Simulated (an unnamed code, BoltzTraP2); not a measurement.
# Carriers in AlN

How do electrons and holes move in AlN? Find the band edges, their curvature and the transport coefficients against doping.

Main program and level: unnamed code; DFT LDA, scalar-relativistic, plane waves, PAW.

The database entry behind the starting cell differs from later determinations by our own check (inner coordinate u about 0.002 short), so it need not match the best structure at ambient conditions.

### 1. The starting structure

Symmetry: P6_3mc, No. 186, hexagonal system. Conventional cell: a = 3.113 Å, b = 3.113 Å, c = 4.981 Å, α = 90.00°, β = 90.00°, γ = 120.00°. Nearest to Al lie 4 N at 1.89 Å. Nearest to N lie 4 Al at 1.89 Å. Farther neighbours and most contacts between anions are not listed.

As a file:

```
Al N
1.0
     3.11300    0.00000    0.00000
    -1.55650    2.69594    0.00000
     0.00000    0.00000    4.98100
Al N
2 2
Direct
  0.33333 0.66667 0.00000
  0.66667 0.33333 0.50000
  0.33333 0.66667 0.38000
  0.66667 0.33333 0.88000
```

### 2. A first look on a coarse mesh

A cheap first run: it tells metal from semiconductor and sets the mesh and the occupations of what follows.

The input, input.yaml:

```yaml
crystal:
  lattice:
    - [3.113, 0.0, 0.0]
    - [-1.5565, 2.695937, 0.0]
    - [0.0, 0.0, 4.981]
  atoms:
    - { symbol: Al, position: [0.333333, 0.666667, 0.0] }
    - { symbol: Al, position: [0.666667, 0.333333, 0.5] }
    - { symbol: "N", position: [0.333333, 0.666667, 0.38] }
    - { symbol: "N", position: [0.666667, 0.333333, 0.88] }
kpoints:
  mp_grid: { grid: [6, 6, 4] }
hamiltonian:
  xc: lda
scf:
  occupations: { method: gaussian, width: 0.1 }
output:
  forces: true
  stress: true
  eigenvalues: true
```

The run is started by

```
> dft run input.yaml --threads 2 --pin off --max-ram 5120MiB --backend cpu --events-out ev --progress --plain --runs-dir out
```

Numbers of over 12 decimals in the logs are rounded to 6 here.

The log of the run:

```text
Warning: the atoms were moved onto the symmetric positions of the space group found under crystal.symmetry.tolerance 1.0e-5 (fractional; no operation is sought that the atoms, as they stand in a round, miss by more than twice it, and no atom is moved by as much as it), and the run uses the moved positions. Before a round's move an operation carried an atom to 3.11e-6 Å from where it should land, the largest such dist [...]
Engine: dft, aarch64-unknown-linux-gnu
Pseudopotentials: kind: paw
Pseudopotential: Al, paw, valence charge 3, recommended cutoff 420 eV (normal), Al.paw
Pseudopotential: N, paw, valence charge 5, recommended cutoff 420 eV (normal), N.paw
Functional definition: SPW92
  exchange = slater_x
  correlation = pw_c
Crystal: 4 atoms, lattice volume = 41.803 Å³
Basis set: ecut = 420 eV, 809 PW (Γ)
Bands: 12, of which v1, the nominal top of the filled ones, is band 8 counted from 1 (7 counted from 0)
Symmetry: 12 space group operations
Space group: P63mc (ITA 186), of the structure as read, at distance tolerance 3.5e-5 Å
k-points: 21 of 144 (time reversal used)
Non-local potential: Al, projectors of the file, l = 0: 2, l = 1: 2, l = 2: 1
Non-local potential: N, projectors of the file, l = 0: 2, l = 1: 2, l = 2: 1
PAW form: soft (Blöchl's): semilocal exchange-correlation on the pseudo side does not see the compensation charge
PAW frozen core: Al, regenerated for the run's functional, and the local potential with it (the file was generated under x = pbe(κ = 0.804, μ = 0.219515), c = pbe(β = 0.066725))
PAW frozen core: N, regenerated for the run's functional, and the local potential with it (the file was generated under x = pbe(κ = 0.804, μ = 0.219515), c = pbe(β = 0.066725))
PAW one-centre angular grid: Al, 110 points (default); XC on 64 Gauss nodes
PAW one-centre angular grid: N, 110 points (default); XC on 64 Gauss nodes
Initial density: superposition of atomic densities (neutral atoms: chi_scale 0, normalization atom), corrected by the library's trained network
Initial wavefunctions: pseudopotential atomic-orbital guess
Functional: x = slater, c = lda
SCF iter   1: F=—  HF=-1779.710097 eV  |F-HF|=—  |Δ(HF+E_count)|=         —  Δρ=9.26e-3  dr2=4.13e-2  ethr=1.77e-3  ⟨swp⟩=5.2  Hψ=1604  notcnv=0
preconditioner: auto → none  [insulator: Δε(μ)=4.162 eV  Ē_g=12.889 eV  σ=0.100 eV  W_gap=1.00  n_scr=2 (ndim 8)  ℏωp=23.0 eV  f_vac=0.000  D(μ)=0.00/eV (n_scr^D=0)  ε∞_Penn≈4.2]
SCF iter   2: F=—  HF=-1779.697909 eV  |F-HF|=—  |Δ(HF+E_count)|=   1.22e-2  Δρ=2.48e-3  dr2=1.37e-3  ethr=2.58e-4  ⟨swp⟩=2.0  Hψ=513  notcnv=0
SCF iter   3: F=—  HF=-1779.697386 eV  |F-HF|=—  |Δ(HF+E_count)|=   5.22e-4  Δρ=8.48e-4  dr2=1.32e-4  ethr=8.53e-6  ⟨swp⟩=1.5  Hψ=292  notcnv=0
SCF iter   4: F=—  HF=-1779.697329 eV  |F-HF|=—  |Δ(HF+E_count)|=   5.71e-5  Δρ=2.49e-5  dr2=1.19e-7  ethr=8.24e-7  ⟨swp⟩=2.0  Hψ=391  notcnv=0
SCF iter   5: F=—  HF=-1779.697328 eV  |F-HF|=—  |Δ(HF+E_count)|=   8.86e-7  Δρ=5.33e-6  dr2=7.17e-9  ethr=7.42e-10  ⟨swp⟩=2.0  Hψ=420  notcnv=0
SCF iter   6: F=-1779.697328 eV  HF=-1779.697328 eV  |F-HF|=3.87e-12  |Δ(HF+E_count)|=   2.05e-9  Δρ=5.55e-7  dr2=6.46e-11  ethr=4.48e-11  ⟨swp⟩=2.3  Hψ=822  notcnv=0
SCF 1 converged in 6 iterations: F = -1779.697328 eV  dr2 = 6.46e-11
  greatest PAW one-centre occupation: 0.780 electrons in one spin orbital (limit 2), on the N atom at site 3 (counted from 0), in its partial waves of l = 0
SCF converged after 6 iterations
Free energy (F): -1779.697328 eV
Harris-Foulkes:  -1779.697328 eV  (|F-HF|=3.87e-12)
Internal energy: -1779.697328 eV  (E = F + TS)
E sigma→0 (E₀):  -1779.697328 eV
Fermi energy:    8.942180 eV
--- Per-component energies (eV) ---
  E_band       = 26.260258
  E_kinetic    = 317.478256
  E_local      = -449.514011  (includes V_loc(G=0)·N_el)
  E_nonlocal   = 114.802107
  E_hartree    = 153.848852
  E_xc         = -201.052391
  E_vxc        = -215.005560  (∫ρ·V_xc dr)
  E_paw        = -1123.868567  (= ΣΔE_a)
  E_vpaw       = -49.198485  (= ΣTr[D̂ρ^β])
  E_aug_tail   = 0.000181  (compensation charges beyond the density's cutoff)
  E_ewald      = -591.663276
  E_core_change = 0.271521  (= ΣΔE_core)
  E_smearing   = -0.000000  (= −TS)
  E_closure    = -0.000000  (closes the sum)
  Σ components = -1779.697328   (vs F -1779.697328, Δ=0.00e0)
--- Forces (eV/Å), atoms counted from 1 ---
  atom   1  Al     0.00000000    -0.00000000    -0.11767724
  atom   2  Al     0.00000000     0.00000000    -0.11767724
  atom   3  N     -0.00000000     0.00000000     0.11767602
  atom   4  N      0.00000000    -0.00000000     0.11767602
  max |Σ_I F_I| component: 2.44e-6 eV/Å
--- Stress (GPa, compression-positive) ---
       -5.213077      -0.000000       0.000000
       -0.000000      -5.213077       0.000000
        0.000000      -0.000000      -3.555242
  P = ⅓ Tr σ = -4.6605 GPa (-46.605 kbar)
--- Band table (eV; the first three rows and the last of 21) ---
  k-point 0: bands = [... 4 lower, 5.9901, 6.6447, 6.6447, 6.8229, 11.0615, 13.3787, 17.2997, 17.7988]
  k-point 1: bands = [... 4 lower, 6.0812, 6.0812, 6.5439, 6.5439, 11.9918, 13.5108, 16.9644, 17.7704]
  k-point 2: bands = [... 4 lower, 6.3075, 6.3075, 6.3075, 6.3075, 13.2442, 13.2442, 16.9976, 16.9976]
  k-point 20: bands = [... 4 lower, 2.9628, 2.9628, 6.0375, 6.0375, 14.1285, 14.1285, 14.5696, 14.5696]
```

Wall time 1 s (2 threads of Arm Neoverse V2, shared host); peak memory 0.26 GiB.

A gap read on the k-mesh alone can miss the band edges.

This step gave:

* free energy: -1779.6973 eV
* pressure: -4.660 GPa
* energy per atom: -444.9243 eV
* volume per atom: 10.45 Å³
* VBM k: 0, 0, 0
* CBM k: 0, 0, 0
* gap on the ground-state mesh: 4.239 eV
* direct gap on the ground-state mesh: 4.239 eV

Force by atom:

```
atom  x (eV/Å)  y (eV/Å)  z (eV/Å)   size
 Al1     0.000     0.000    -0.118  0.118
 Al2     0.000     0.000    -0.118  0.118
  N3     0.000     0.000     0.118  0.118
  N4     0.000     0.000     0.118  0.118
```

The cell starts stretched (-4.7 GPa), and the mesh shows a gap of 4.24 eV.

### 3. Relaxation

Gaps and masses hang on the geometry, which is therefore relaxed at this level first.

input.yaml, the sections that differ from step 2:

```yaml
kpoints:
  mp_grid: { grid: [9, 9, 6] }
scf:
  occupations: { method: gaussian, width: 0.02 }
output:
  forces: true
  stress: true
  eigenvalues: true
  write_density: true
  write_potential: true
  elf: true
  volumetric_format: npy
relax:
  adjacent_minimum: "off"
  f_tol: 0.005
  max_steps: 80
  cell: { stress_tol: 0.05 }
# crystal, hamiltonian: as in step 2
```

The log of the run:

```text
[...]
Crystal: 4 atoms, lattice volume = 41.803 Å³
Basis set: ecut = 420 eV, 809 PW (Γ)
Bands: 12, of which v1, the nominal top of the filled ones, is band 8 counted from 1 (7 counted from 0)
Symmetry: 12 space group operations
[...]
k-points: 48 of 486 (time reversal used)
[...]
SCF iter   1: F=—  HF=-1779.711591 eV  |F-HF|=—  |Δ(HF+E_count)|=         —  Δρ=9.31e-3  dr2=4.17e-2  ethr=1.77e-3  ⟨swp⟩=6.2  Hψ=3962  notcnv=0
[...]
SCF iter   6: F=-1779.698723 eV  HF=-1779.698723 eV  |F-HF|=2.30e-11  |Δ(HF+E_count)|=   2.72e-9  Δρ=6.51e-7  dr2=9.73e-11  ethr=5.69e-11  ⟨swp⟩=4.7  Hψ=2888  notcnv=0
SCF 1 converged in 6 iterations: F = -1779.698723 eV  dr2 = 9.73e-11
[...]
relax step   1: F+E_penalty+E_count = -1779.69872320 eV  Δ(F+E_penalty+E_count) = +0.000e0 eV  max|allowed force component| = 1.166e-1 eV/Å  Δτ_max = 0.0000 Å  P = -4.649 GPa  Ω = 41.803 Å³  (6 SCF iters, dr2 threshold 1.00e-7 eV, accepted)
Crystal: 4 atoms, lattice volume = 41.322 Å³
Basis set: ecut = 420 eV, 785 PW (Γ)
[...]
iter 1 solved again at ethr=2.17e-5 eV; its pass at ethr=3.10e-3 eV (dr2=3.48e-3 eV) is discarded
[...]
SCF iter   6: F=-1779.711737 eV  HF=-1779.711737 eV  |F-HF|=1.36e-12  |Δ(HF+E_count)|=  2.59e-11  Δρ=1.47e-7  dr2=5.04e-12  ethr=2.60e-12  ⟨swp⟩=3.4  Hψ=2592  notcnv=0
SCF 2 converged in 6 iterations: F = -1779.711737 eV  dr2 = 5.04e-12
[...]
relax step   2: F+E_penalty+E_count = -1779.71173683 eV  Δ(F+E_penalty+E_count) = -1.301e-2 eV  max|allowed force component| = 9.099e-2 eV/Å  Δτ_max = 0.0011 Å  P = -2.301 GPa  Ω = 41.322 Å³  energy of the carried Pulay correction = +1.990e-3 eV  (6 SCF iters, dr2 threshold 4.00e-7 eV, accepted)
Crystal: 4 atoms, lattice volume = 40.849 Å³
[...]
SCF iter   6: F=-1779.717571 eV  HF=-1779.717571 eV  |F-HF|=2.27e-12  |Δ(HF+E_count)|=  2.18e-11  Δρ=1.46e-7  dr2=5.12e-12  ethr=5.69e-12  ⟨swp⟩=3.9  Hψ=2633  notcnv=0
SCF 3 converged in 6 iterations: F = -1779.717571 eV  dr2 = 5.12e-12
[...]
relax step   3: F+E_penalty+E_count = -1779.71757073 eV  Δ(F+E_penalty+E_count) = -5.834e-3 eV  max|allowed force component| = 3.096e-2 eV/Å  Δτ_max = 0.0023 Å  P = +0.132 GPa  Ω = 40.849 Å³  energy of the carried Pulay correction = +3.973e-3 eV  (6 SCF iters, dr2 threshold 4.00e-7 eV, accepted)
[...]
relax step   4: F+E_penalty+E_count = -1779.71758474 eV  Δ(F+E_penalty+E_count) = -1.401e-5 eV  max|allowed force component| = 2.173e-3 eV/Å  Δτ_max = 0.0018 Å  P = +0.020 GPa  Ω = 40.865 Å³  energy of the carried Pulay correction = +3.905e-3 eV  (6 SCF iters, dr2 threshold 1.04e-7 eV, accepted)
[...]
relax step   5: F+E_penalty+E_count = -1779.71757537 eV  Δ(F+E_penalty+E_count) = +9.367e-6 eV  max|allowed force component| = 4.286e-4 eV/Å  Δτ_max = 0.0003 Å  P = -0.002 GPa  Ω = 40.871 Å³  energy of the carried Pulay correction = +3.880e-3 eV  (6 SCF iters, accepted)
[...]
relax step   6: F+E_penalty+E_count = -1779.71415033 eV  Δ(F+E_penalty+E_count) = +3.425e-3 eV  max|allowed force component| = 3.364e-4 eV/Å  Δτ_max = 0.0000 Å  P = -0.148 GPa  Ω = 40.871 Å³  stress off target by 1.57e-1 GPa  SCF on the basis re-selected at this cell (its energy is not comparable with the rows above)  (6 SCF iters)
[...]
relax step   7: F+E_penalty+E_count = -1779.71427914 eV  Δ(F+E_penalty+E_count) = -1.288e-4 eV  max|allowed force component| = 6.780e-6 eV/Å  Δτ_max = 0.0000 Å  P = -0.003 GPa  Ω = 40.843 Å³  energy of the carried Pulay correction = +1.156e-4 eV  (6 SCF iters, accepted)
[...]
SCF iter   7: F=-1779.714169 eV  HF=-1779.714169 eV  |F-HF|=2.27e-13  |Δ(HF+E_count)|=  2.27e-13  Δρ=5.17e-10  dr2=9.66e-17  ethr=1.00e-12  ⟨swp⟩=2.0  Hψ=1596  notcnv=0
SCF 8 converged in 7 iterations: F = -1779.714169 eV  dr2 = 9.66e-17
relax step   8: F+E_penalty+E_count = -1779.71416931 eV  Δ(F+E_penalty+E_count) = +1.098e-4 eV  max|allowed force component| = 6.776e-5 eV/Å  Δτ_max = 0.0000 Å  P = -0.005 GPa  Ω = 40.843 Å³  stress off target by 6.45e-3 GPa  SCF on the basis re-selected at this cell (its energy is not comparable with the rows above)  (7 SCF iters)
[...]
SCF converged after 7 iterations
Free energy (F): -1779.714169 eV
[...]
Internal energy: -1779.714169 eV  (E = F + TS)
E sigma→0 (E₀):  -1779.714169 eV
Fermi energy:    9.310081 eV
[...]
--- Forces (eV/Å), atoms counted from 1 ---
  atom   1  Al     0.00000000     0.00000000     0.00006816
  atom   2  Al     0.00000000    -0.00000000     0.00006816
  atom   3  N      0.00000000    -0.00000000    -0.00006736
  atom   4  N     -0.00000000     0.00000000    -0.00006736
  max |Σ_I F_I| component: 1.60e-6 eV/Å
--- Stress (GPa, compression-positive) ---
       -0.004683       0.000000      -0.000000
        0.000000      -0.004683      -0.000000
       -0.000000      -0.000000      -0.006448
  P = ⅓ Tr σ = -0.0053 GPa (-0.053 kbar)
--- Band table (eV; the first three rows and the last of 48) ---
  k-point 0: bands = [... 4 lower, 6.2152, 6.8738, 6.8738, 7.1018, 11.5183, 13.8382, 17.7582, 18.2127]
  k-point 1: bands = [... 4 lower, 6.2569, 6.5043, 6.8270, 6.8270, 11.9953, 13.9125, 17.5789, 18.1808]
  k-point 2: bands = [... 4 lower, 6.3718, 6.3718, 6.7013, 6.7013, 12.9247, 13.9978, 17.2848, 18.2327]
  k-point 47: bands = [... 4 lower, 3.1179, 3.1179, 6.2950, 6.2950, 14.4627, 14.4627, 14.9356, 14.9356]
--- Relaxed structure (6 steps of the walk, 6 accepted, 2 SCFs on fresh bases) ---
  F+E_penalty+E_count = -1779.71416931 eV   max|allowed force component| = 6.776e-5 eV/Å   (the final SCF, on the basis selected at the relaxed cell)
  cell:  # Å, volume = 40.8429 Å³
    - [3.088757, 0, 0]
    - [-1.544378, 2.674942, 0]
    - [0, 0, 4.943314]
  atoms:
    - { symbol: Al, position: [0.333333, 0.666667, -0.000991599] }
    - { symbol: Al, position: [0.666667, 0.333333, 0.499008] }
    - { symbol: N, position: [0.333333, 0.666667, 0.380992] }
    - { symbol: N, position: [0.666667, 0.333333, 0.880992] }
```

Wall time 10 s (2 threads); peak memory 0.32 GiB; 19 s of CPU time.

Relaxation path:

```
step  energy less that of the first step (eV)  largest force component (eV/Å)  pressure (GPa)  volume (Å³)
   1                                   0.0000                          0.1166           -4.65        41.80
   2                                  -0.0130                          0.0910           -2.30        41.32
   3                                  -0.0188                          0.0310            0.13        40.85
   4                                  -0.0189                          0.0022            0.02        40.86
   5                                  -0.0189                          0.0004            0.00        40.87
  6*                                  -0.0154                          0.0003           -0.15        40.87
   7                                  -0.0156                          0.0000            0.00        40.84
  8*                                  -0.0154                          0.0001           -0.01        40.84
```

Relaxation steps marked * repeat the geometry before them on a plane-wave basis chosen anew for their cell, so energy and pressure can jump there.

Forces are held to the 12 operations that the run works with; a distortion that breaks them can't arise in this run.

```
conventional cell, symmetrised  before  after  change
                         a (Å)   3.113  3.089  -0.8 %
                         b (Å)   3.113  3.089  -0.8 %
                         c (Å)   4.981  4.943  -0.8 %
              volume (Å³/atom)   10.45  10.21  -2.3 %
```

Final coordinates:

```xyz
4
Lattice="3.0888 0.0000 0.0000 -1.5444 2.6749 0.0000 0.0000 0.0000 4.9433" Properties=species:S:1:pos:R:3 pbc="T T T"
Al    0.0000    1.7833   -0.0049
Al    1.5444    0.8916    2.4668
N     0.0000    1.7833    1.8834
N     1.5444    0.8916    4.3550
```

This step gave:

* free energy: -1779.7142 eV
* pressure: -0.005271 GPa
* energy per atom: -444.9285 eV
* volume per atom: 10.21 Å³
* gap on the ground-state mesh: 4.416 eV
* direct gap on the ground-state mesh: 4.416 eV

Electrostatic potential energy in the ac plane at fractional y = 0.333, with atoms of Al and N within 0.2 Å of it. With pseudopotentials it is smooth inside the atoms' cores, unlike the true potential.

Values in eV, 22 rows by 16 columns, each cell a mean:
```
  4   1  -1  -2   0   3   5   3 -10 -28 -38 -40 -32 -16   1   6
  6   4   2   2   3   5   6  -1 -22 -40 -40 -40 -40 -29  -6   5
  7   7   6   5   6   7   7  -1 -23 -40 -40 -40 -40 -31  -7   6
  9   9   8   8   8   9   9   3 -14 -33 -39 -40 -35 -20  -1   8
 10  10  10  10  10  10  10   8   0 -13 -22 -24 -17  -4   6   9
 10  10  10  10  10  10  10   9   6   2  -2  -3   1   5   8   9
  9  10  11  11  10  10   8   7   4   1  -1  -2   0   3   6   8
  8   9  10  10  10   8   6   1  -4  -7  -8  -8  -8  -5   0   5
  6   8  10  10   9   7   2  -5  -9  -8  -5  -5  -7  -9  -7   0
  4   8   9  10   9   6  -1  -8  -8  -2   3   3   0  -7 -10  -4
  3   8   9   9   8   5  -2  -9  -7   1   6   6   3  -5 -10  -5
  4   7   9   9   8   5  -1  -8  -8  -2   3   4   0  -6  -9  -4
  6   8   8   8   8   6   2  -5  -9  -7  -4  -4  -6  -9  -7   0
  7   9   9   8   8   8   5   0  -5  -9 -10 -10  -9  -7  -1   4
  9  10  10   9   9   9   8   6   2  -1  -4  -4  -2   1   5   8
 10  10  10  10  10  10  10   9   7   6   5   5   5   7   8   9
 10  10  10  10  10  10  10  10   9   9   8   8   9   9  10  10
  9   9   8   8   9   9  10  10  10  10  10  10  10  10  10  10
  8   6   5   5   6   7   8   9  10  11  11  11  11  11  10   9
  6   3   2   1   3   5   7   9  10  10  10  10  10  10   9   8
  4   1  -1  -2   0   2   6   8   9   8   7   7   8   9   8   7
  3   0  -3  -3  -1   2   5   7   4  -3 -10 -12  -6   3   7   6
```
Columns run along a (3.1 Å; values clipped at the 3rd and 97th percentile), rows up along c (4.9 Å). Atoms in or near the plane, at fractional coordinates: Al at (0.67, 0.50), N at (0.67, 0.88).

Valence density in the ac plane at fractional y = 0.333, with atoms of Al and N within 0.2 Å of it. It is the smooth field of the valence electrons, not physical close to the nuclei.

Ten even steps from '0' (0.1 e/Å³) to '9' (3.6 e/Å³):
```
0000001236776421
1000001258999631
1000001359999731
0000001258999631
0000001135786421
0000000123443210
0000000012222100
0000000001111000
0000000000000000
0000000000000000
0000000000000000
0000000000000000
0000000000000000
1111110000000000
1111110000000000
0111110000000000
0011100000000000
0000000000000000
0000000000000000
0000000000000000
0000000000000000
0000000000000000
0000000000000000
0000000011111110
0000000123443211
```
Columns run along a (3.1 Å), rows up along c (4.9 Å). Atoms in or near the plane, at fractional coordinates: Al at (0.67, 0.50), N at (0.67, 0.88).

ELF in the ac plane at fractional y = 0.333, with atoms of Al and N within 0.2 Å of it. It is the smooth field of the valence electrons, not physical close to the nuclei.

Values, 22 rows by 16 columns, each cell a mean:
```
0.73 0.47 0.20 0.16 0.35 0.66 0.81 0.85 0.83 0.74 0.58 0.55 0.69 0.81 0.85 0.82
0.73 0.48 0.22 0.18 0.37 0.67 0.81 0.84 0.80 0.56 0.23 0.17 0.44 0.75 0.84 0.83
0.69 0.44 0.21 0.17 0.34 0.63 0.78 0.82 0.77 0.50 0.17 0.11 0.38 0.71 0.82 0.80
0.61 0.36 0.17 0.14 0.28 0.54 0.72 0.79 0.79 0.67 0.48 0.44 0.61 0.76 0.80 0.75
0.50 0.26 0.13 0.11 0.20 0.42 0.63 0.75 0.81 0.81 0.79 0.78 0.81 0.82 0.78 0.68
0.34 0.17 0.09 0.08 0.13 0.28 0.49 0.68 0.79 0.85 0.87 0.87 0.86 0.82 0.72 0.56
0.20 0.11 0.07 0.07 0.10 0.17 0.32 0.52 0.71 0.82 0.86 0.87 0.84 0.76 0.59 0.38
0.15 0.13 0.12 0.12 0.12 0.14 0.19 0.28 0.41 0.53 0.58 0.59 0.56 0.46 0.31 0.21
0.22 0.25 0.27 0.28 0.26 0.24 0.19 0.14 0.09 0.08 0.07 0.07 0.08 0.08 0.11 0.17
0.42 0.48 0.50 0.50 0.49 0.45 0.34 0.16 0.03 0.02 0.02 0.02 0.02 0.01 0.09 0.28
0.63 0.66 0.66 0.65 0.66 0.64 0.54 0.29 0.05 0.03 0.04 0.05 0.03 0.01 0.16 0.48
0.72 0.73 0.72 0.72 0.73 0.72 0.66 0.43 0.13 0.01 0.03 0.04 0.01 0.03 0.30 0.64
0.73 0.74 0.73 0.73 0.74 0.73 0.68 0.52 0.24 0.05 0.02 0.02 0.02 0.11 0.43 0.67
0.69 0.71 0.71 0.71 0.71 0.70 0.65 0.52 0.32 0.12 0.04 0.03 0.06 0.21 0.47 0.63
0.61 0.65 0.67 0.67 0.66 0.62 0.56 0.45 0.30 0.17 0.09 0.08 0.12 0.23 0.40 0.53
0.49 0.56 0.59 0.60 0.57 0.51 0.42 0.31 0.21 0.14 0.10 0.09 0.11 0.17 0.26 0.38
0.34 0.44 0.49 0.50 0.46 0.38 0.27 0.19 0.13 0.09 0.08 0.07 0.08 0.11 0.15 0.23
0.20 0.28 0.35 0.36 0.31 0.24 0.17 0.13 0.10 0.10 0.10 0.10 0.10 0.10 0.11 0.15
0.16 0.17 0.20 0.21 0.19 0.17 0.16 0.17 0.19 0.22 0.24 0.24 0.23 0.20 0.17 0.16
0.22 0.15 0.12 0.12 0.14 0.19 0.27 0.36 0.43 0.48 0.51 0.51 0.49 0.45 0.39 0.30
0.42 0.23 0.11 0.10 0.18 0.35 0.52 0.63 0.69 0.71 0.72 0.72 0.71 0.70 0.66 0.57
0.63 0.37 0.15 0.13 0.27 0.55 0.73 0.79 0.81 0.80 0.78 0.77 0.79 0.81 0.80 0.75
```
Columns run along a (3.1 Å), rows up along c (4.9 Å). Atoms in or near the plane, at fractional coordinates: Al at (0.67, 0.50), N at (0.67, 0.88).

(Part 1 of 4 ends here.)

[Launcher and loader lines and one remark on files are left out of these logs.]

[Logs are printed without paths, hosts, clocks, repeated set-up lines and the standing remarks that a program may print on its own settings, such as how far it seeks lower states.]

[Hosts, paths, dates, database ids (printed as entryN), source tags and the programs' standing remarks are cut or masked in the printed files.]
